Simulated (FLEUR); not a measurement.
# EuS: which magnetic order is lowest, part 3 of 3

A self-consistent run ends on one state, which hangs on the start. Several orders of EuS are started in FLEUR and their energies compared.

FLEUR MaX-R8.1; PBEsol with U = 6.7 eV, J = 0.7 eV on Eu f; all-electron FLAPW, Dirac cores, scalar-relativistic bands.

So far, largest spin moment in the muffin-tin sphere (μB): step 2 (start 1: ferro +) 6.94; step 3 (order 2, typed as antiferro q=(0,1/2,1/2) +-) 6.93; step 4 (order 3, typed as antiferro q=(0,0,1/2) +-) 6.94.

The database entry behind the starting cell differs from later determinations by our own check (0.1 to 0.3 % short, probably kX units), so it need not match the best structure at ambient conditions.

## (6) Spin–orbit coupling, moments along [001]

Level of this step: PBEsol with U = 6.7 eV, J = 0.7 eV on Eu f; all-electron FLAPW, Dirac cores, scalar-relativistic bands with spin-orbit coupling (FLEUR).

Spin–orbit coupling ties the spins to the lattice and lets orbital moments form.

A new self-consistent run of the start ferro +, with the moments along z. Here n_mmp_mat seeds f states of whole m by Hund's three rules. The k list default-1 (kpts.xml, not shown) is a Γ-centred 6×6×6 mesh.

inp.xml reads:

```
<?xml version="1.0" encoding="UTF-8" standalone="no"?>
<fleurInput fleurInputVersion="0.39">
   <comment>
      EuS
   </comment>
   <calculationSetup>
      <cutoffs Kmax="3.6" Gmax="10.8" GmaxXC="10.8" numbands="63"/>
      <scfLoop itmax="130" minDistance="0.0001" maxIterBroyd="15" imix="Anderson" alpha="0.05" precondParam="0.0" spinf="2.0" sdNocoIR="T"/>
      <coreElectrons ctail="T" frcor="F" kcrel="0" coretail_lmax="0"/>
      <xcFunctional name="PBEs" relativisticCorrections="F"/>
      <magnetism jspins="2"/>
      <soc l_soc="T" theta="0.0" phi="0.0" spav="F"/>
      <expertModes spex="0" secvar="F"/>
      <geometryOptimization l_f="F" forcealpha="1.0" forcemix="BFGS" epsdisp="0.00001" epsforce="0.00001"/>
      <ldaU l_linMix="F" mixParam="0.05" spinf="1.0"/>
   </calculationSetup>
   <cell>
      <bzIntegration valenceElectrons="23.0" mode="hist" fermiSmearingEnergy="0.00110248">
         <kPointListSelection listName="default-1"/>
         <xi:include xmlns:xi="http://www.w3.org/2001/XInclude" href="kpts.xml"> </xi:include>
      </bzIntegration>
      <xi:include xmlns:xi="http://www.w3.org/2001/XInclude" href="sym.xml"> </xi:include>
      <bulkLattice scale="1.0">
         <bravaisMatrix>
            <row-1>    0.0000000000000000     5.6285492621210995     5.6285492621210995</row-1>
            <row-2>    5.6285492621210995     0.0000000000000000     5.6285492621210995</row-2>
            <row-3>    5.6285492621210995     5.6285492621210995     0.0000000000000000</row-3>
         </bravaisMatrix>
      </bulkLattice>
   </cell>
   <atomSpecies>
      <species name="Europium (7.000" element="Eu" atomicNumber="63">
         <mtSphere radius="2.8" gridPoints="925" logIncrement="0.014"/>
         <atomicCutoffs lmax="10" lnonsphr="8"/>
         <electronConfig flipSpins="F">
            <coreConfig>(1s1/2) (2s1/2) (2p1/2) (2p3/2) (3s1/2) (3p1/2) (3p3/2) (4s1/2) (3d3/2) (3d5/2) (4p1/2) (4p3/2) (4d3/2) (4d5/2)</coreConfig>
            <valenceConfig>(5s1/2) (5p1/2) (5p3/2) (6s1/2) (4f5/2) (4f7/2)</valenceConfig>
            <stateOccupation state="(4f5/2)" spinUp="3.0" spinDown="0.0"/>
            <stateOccupation state="(4f7/2)" spinUp="4.0" spinDown="0.0"/>
         </electronConfig>
         <energyParameters s="6" p="6" d="5" f="4"/>
         <ldaU l="3" U="6.7" J="0.7" l_amf="F"/>
         <lo type="SCLO" l="0" n="5" eDeriv="0"/>
         <lo type="SCLO" l="1" n="5" eDeriv="0"/>
      </species>
      <species name="Sulfur (S)" element="S" atomicNumber="16">
         <mtSphere radius="2.17" gridPoints="717" logIncrement="0.016"/>
         <atomicCutoffs lmax="8" lnonsphr="6"/>
         <electronConfig flipSpins="F">
            <coreConfig>(1s1/2) (2s1/2) (2p1/2) (2p3/2)</coreConfig>
            <valenceConfig>(3s1/2) (3p1/2) (3p3/2)</valenceConfig>
            <stateOccupation state="(3p1/2)" spinUp="0.666667" spinDown="0.666667"/>
            <stateOccupation state="(3p3/2)" spinUp="1.333333" spinDown="1.333333"/>
         </electronConfig>
         <energyParameters s="3" p="3" d="3" f="4"/>
      </species>
   </atomSpecies>
   <atomGroups>
      <atomGroup species="Europium (7.000">
         <relPos label="                   1">.0000000000 .0000000000 .0000000000</relPos>
         <force calculate="T" relaxXYZ="TTT"/>
      </atomGroup>
      <atomGroup species="Sulfur (S)">
         <relPos label="                   2">1.000/2.000 1.000/2.000 1.000/2.000</relPos>
         <force calculate="T" relaxXYZ="TTT"/>
      </atomGroup>
   </atomGroups>
   <output dos="F" band="F" slice="F">
      <bandDOS minEnergy="-.5*Htr" maxEnergy="0.5*Htr" sigma="0.015" storeEVData="T"/>
      <plotting iplot="0" polar="F">
         <plot TwoD="T" vec1="  1.0  0.0  0.0" vec2="  0.0  1.0  0.0" vec3="  0.0  0.0  1.0" zero="  0.0  0.0  0.0" file="plot"/>
      </plotting>
      <moessbauerParams electricFieldGradient="F" isomerShift="F" coreHyperfine="F" valenceHyperfine="F"/>
   </output>
</fleurInput>
```

crystal.txt reads:

```
EuS
&input film=F cartesian=F /
0.00000000000  2.97850000000  2.97850000000
2.97850000000  0.00000000000  2.97850000000
2.97850000000  2.97850000000  0.00000000000
1.8897261246
1.0 1.0 1.0

2
63 0.00000000000  0.00000000000  0.00000000000 : 7.000
16 0.50000000000  0.50000000000  0.50000000000

&soc 0.0000000 0.0000000 /
&kpt div1=6 div2=6 div3=6 gamma=T /
```

Run with:

```bash
$ OMP_NUM_THREADS=1 inpgen -f crystal.txt > inpgen.log  # inp.xml is then edited as shown
$ OMP_NUM_THREADS=1 mpirun -n 4 fleur_MPI > fleur.log
```

What it wrote:

```text
[banner, memory and clock lines left out]
Welcome to FLEUR        (www.flapw.de)
      MaX-Release 8.1          (www.max-centre.eu)

 ========== k-point set info ==========
 Selected k-point list: default-1
 k-point list type: mesh
 6 x 6 x 6
 Number of k points: 36

 [... set-up left out ...]
 Iteration:     1   Distance:       6.41001135 me/bohr^3
 Iteration:     2   Distance:       5.67019926 me/bohr^3
 Iteration:     3   Distance:       2.85016251 me/bohr^3
 Iteration:     4   Distance:       2.18929917 me/bohr^3
 Iteration:     5   Distance:       1.44680162 me/bohr^3
 Iteration:     6   Distance:       0.30905640 me/bohr^3
 Iteration:     7   Distance:       0.26161617 me/bohr^3
 Iteration:     8   Distance:       0.04141443 me/bohr^3
 Iteration:     9   Distance:       0.04089060 me/bohr^3
 Iteration:    10   Distance:       0.00969681 me/bohr^3
 Iteration:    11   Distance:       0.00530203 me/bohr^3
 Iteration:    12   Distance:       0.00129116 me/bohr^3
 Iteration:    13   Distance:       0.00017301 me/bohr^3
 Iteration:    14   Distance:       0.00010218 me/bohr^3
 Iteration:    15   Distance:       0.00001058 me/bohr^3

 ********************************************************************
 Run finished successfully
 Stop message:
   all done
 ********************************************************************

--- out.xml (last complete iteration) ---
<iteration numberForCurrentRun="   15" overallNumber="   15">
         [... left out ...]
         <bandgap value="0.4678629860" units="eV"/>
         <sumValenceSingleParticleEnergies value="-2.9826897545" units="Htr"/>
         <FermiEnergy value="0.2368963318" units="Htr"/>
         [... left out ...]
         <magneticMomentsInMTSpheres units="muBohr">
            <globalMagMoment atomType="1" vec="0.00000   0.00000   6.93292"/>
            <globalMagMoment atomType="2" vec="0.00000   0.00000  -0.06313"/>
         </magneticMomentsInMTSpheres>
         <orbitalMomentsInMTSpheres units="muBohr">
            <globalMagMoment atomType="1" vec="0.00000   0.00000  -0.01290"/>
            <globalMagMoment atomType="2" vec="0.00000   0.00000  -0.00034"/>
         </orbitalMomentsInMTSpheres>
         [... left out ...]
         <totalEnergy value="   -11247.4514114202" units="Htr">
            <sumOfEigenvalues value="    -6894.5006001193">
               <coreElectrons value="-6891.5179103647"/>
               <valenceElectrons value="-2.9826897545"/>
            </sumOfEigenvalues>
         [... left out ...]
            <freeEnergy value="-11247.4514114838"/>
            <extrapolationTo0K value="-11247.4514114520"/>
         </totalEnergy>
         [... left out ...]
         <ldaUDensityMatrixConvergence>
            <distance spin="1" distance="0.000000"/>
            <distance spin="2" distance="0.000000"/>
         </ldaUDensityMatrixConvergence>
         <densityConvergence units="me/bohr^3">
            <chargeDensity spin="1" distance="0.0000090473"/>
            <chargeDensity spin="2" distance="0.0000047787"/>
            <overallChargeDensity distance="0.0000105808"/>
            <spinDensity distance="0.0000098706"/>
         </densityConvergence>
      </iteration>
```

Run time: 23 s. Hardware: 4 MPI ranks of Intel Xeon 6975P-C (Granite Rapids), shared host; peak memory 0.36 GiB.

Read from the output:

| Item | Value |
| --- | --- |
| free energy | -306058.7446 eV |
| program's band gap on this mesh (in a metal only a level spacing) | 0.4679 eV |
| magnetization | 6.993 μB |
| final state | ferromagnetic, with opposed induced moments |
| largest moment | 6.933 μB |
| orbital moment along the spin | -0.0129 μB |

Orbital moment in the sphere, along the spin axis by atom:

```csv
atom,"orbital moment in the sphere, along the spin axis (μB)"
Eu1,-0.0129
S2,-0.0003
```

## (7) Outcome

| Quantity | Value |
| --- | --- |
| lowest state found | ferromagnetic (typed ferro +) |
| largest site spin moment | 6.94 μB |
| next finished state | antiferromagnetic, 2.52 meV a seeded atom higher |
| orbital moment on the atom of largest spin, along its spin (spin–orbit run) | -0.0129 μB |
| spin plus orbital moment | Eu 6.92 μB |

**Reading.** The lowest state found is ferromagnetic, reached from the start ferro +, with moments up to 6.94 μB. The two lowest states lie so close that the mesh, the functional or spin–orbit coupling could swap them. The shell is near half filling, where Hund's rules give no orbital moment. This is the lowest of 3 finished starts, no proof of the ground state. The f shell is half filled, so the spin-only picture is fair.

[Logs and program files are shortened in this print: banners, set-up blocks, solver, clock and traceback lines can be left out without a mark of their own.]

[Logs are printed without paths, hosts, clocks, repeated set-up lines and the standing remarks that a program may print on its own settings, such as how far it seeks lower states.]

[Hosts, paths, dates, database ids (printed as entryN), source tags and the programs' standing remarks are cut or masked in the printed files.]

[Where a cell is said to come from a database of computed structures, the database is the Materials Project.]
